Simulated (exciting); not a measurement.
The O K edge of atom 3 in ZrPbO3, space group Pm-3m, with 2 Zr at 2.10 Å (linear, site symmetry 4/mmm), was computed at 2 levels: exchange and screened direct term (singlet BSE) and independent particles. Common settings: exciting, all-electron LAPW+lo, LDA, 4×4×4 shifted k points, 32 conduction bands, |G+q| up to 3 bohr⁻¹, full RPA screening with nempty = 58, Lorentzian half width 0.45 eV.

Energy from the Kohn–Sham onset, core level to the lowest empty state found on the meshes used; all runs on one relative scale:

| E (eV) | run 1 | run 2 |
| --- | --- | --- |
| -3.5 | 0.01 | 0.01 |
| -3.0 | 0.01 | 0.02 |
| -2.5 | 0.01 | 0.02 |
| -2.0 | 0.01 | 0.03 |
| -1.5 | 0.01 | 0.04 |
| -1.0 | 0.02 | 0.06 |
| -0.5 | 0.02 | 0.12 |
| 0.0 | 0.04 | 0.27 |
| 0.5 | 0.07 | 0.54 |
| 1.0 | 0.12 | 0.63 |
| 1.5 | 0.18 | 0.45 |
| 2.0 | 0.30 | 0.29 |
| 2.5 | 0.39 | 0.21 |
| 3.0 | 0.39 | 0.16 |
| 3.5 | 0.33 | 0.11 |
| 4.0 | 0.28 | 0.09 |
| 4.5 | 0.19 | 0.10 |
| 5.0 | 0.10 | 0.17 |
| 5.5 | 0.08 | 0.21 |
| 6.0 | 0.08 | 0.18 |
| 6.5 | 0.09 | 0.19 |
| 7.0 | 0.10 | 0.19 |
| 7.5 | 0.12 | 0.21 |
| 8.0 | 0.15 | 0.24 |
| 8.5 | 0.19 | 0.25 |
| 9.0 | 0.25 | 0.24 |
| 9.5 | 0.27 | 0.22 |
| 10.0 | 0.27 | 0.22 |
| 10.5 | 0.27 | 0.19 |
| 11.0 | 0.28 | 0.16 |
| 11.5 | 0.27 | 0.13 |
| 12.0 | 0.21 | 0.10 |
| 12.5 | 0.15 | 0.10 |
| 13.0 | 0.13 | 0.10 |
| 13.5 | 0.12 | 0.11 |
| 14.0 | 0.12 | 0.11 |
| 14.5 | 0.12 | 0.15 |
| 15.0 | 0.14 | 0.19 |
| 15.5 | 0.19 | 0.17 |
| 16.0 | 0.22 | 0.15 |
| 16.5 | 0.23 | 0.13 |
| 17.0 | 0.22 | 0.11 |
| 17.5 | 0.18 | 0.09 |
| 18.0 | 0.16 | 0.08 |
| 18.5 | 0.14 | 0.07 |
| 19.0 | 0.11 | 0.05 |
| 19.5 | 0.09 | 0.05 |
| 20.0 | 0.07 | 0.04 |
| 20.5 | 0.06 | 0.04 |
| 21.0 | 0.06 | 0.04 |

Which run is which, and why?

Run 1: independent particles; highest local maximum in the window at 2.7 eV. Run 2: exchange and screened direct term (singlet BSE); highest local maximum in the window at 0.9 eV. The attractive direct term pulls weight down: the curves pass 0.09 at 0.8 and -0.6 eV in the order of the runs. Fine structure above the first lines is partly noise of the 64-point mesh.

Wall times in the study that this comes from, which may hold more runs than are used here (exciting, LDA, LAPW, ZrPbO3, 5 atoms, k-mesh 4×4×4), on shared hosts:

| run | empty bands | hardware | runs | wall time |
| --- | --- | --- | --- | --- |
| SCF | – | 2 MPI ranks of Arm Neoverse V2 | 2 | 76 to 84 s each |
| core-level BSE | 32 | 2 MPI ranks of Arm Neoverse V2 | 1 | 33 min |
| independent-particle core spectrum, from stored matrix elements | 32 | 2 threads of Arm Neoverse V2 | 1 | 3 s |
| core-level BSE without the direct term, from stored matrix elements | 32 | 2 threads of Arm Neoverse V2 | 1 | 48 s |
| core-level BSE, from stored matrix elements | 32 | 2 threads of Arm Neoverse V2 | 1 | 48 s |
| core-level BSE, from stored matrix elements (altered settings) | 1 | 2 MPI ranks of Arm Neoverse V2 | 1 | 3.4 min |

Each time is that of one step. Some steps read the files of earlier runs, which need not all be listed here.

[Hosts, paths, dates, database ids (printed as entryN), source tags and the programs' standing remarks are cut or masked in the printed files.]
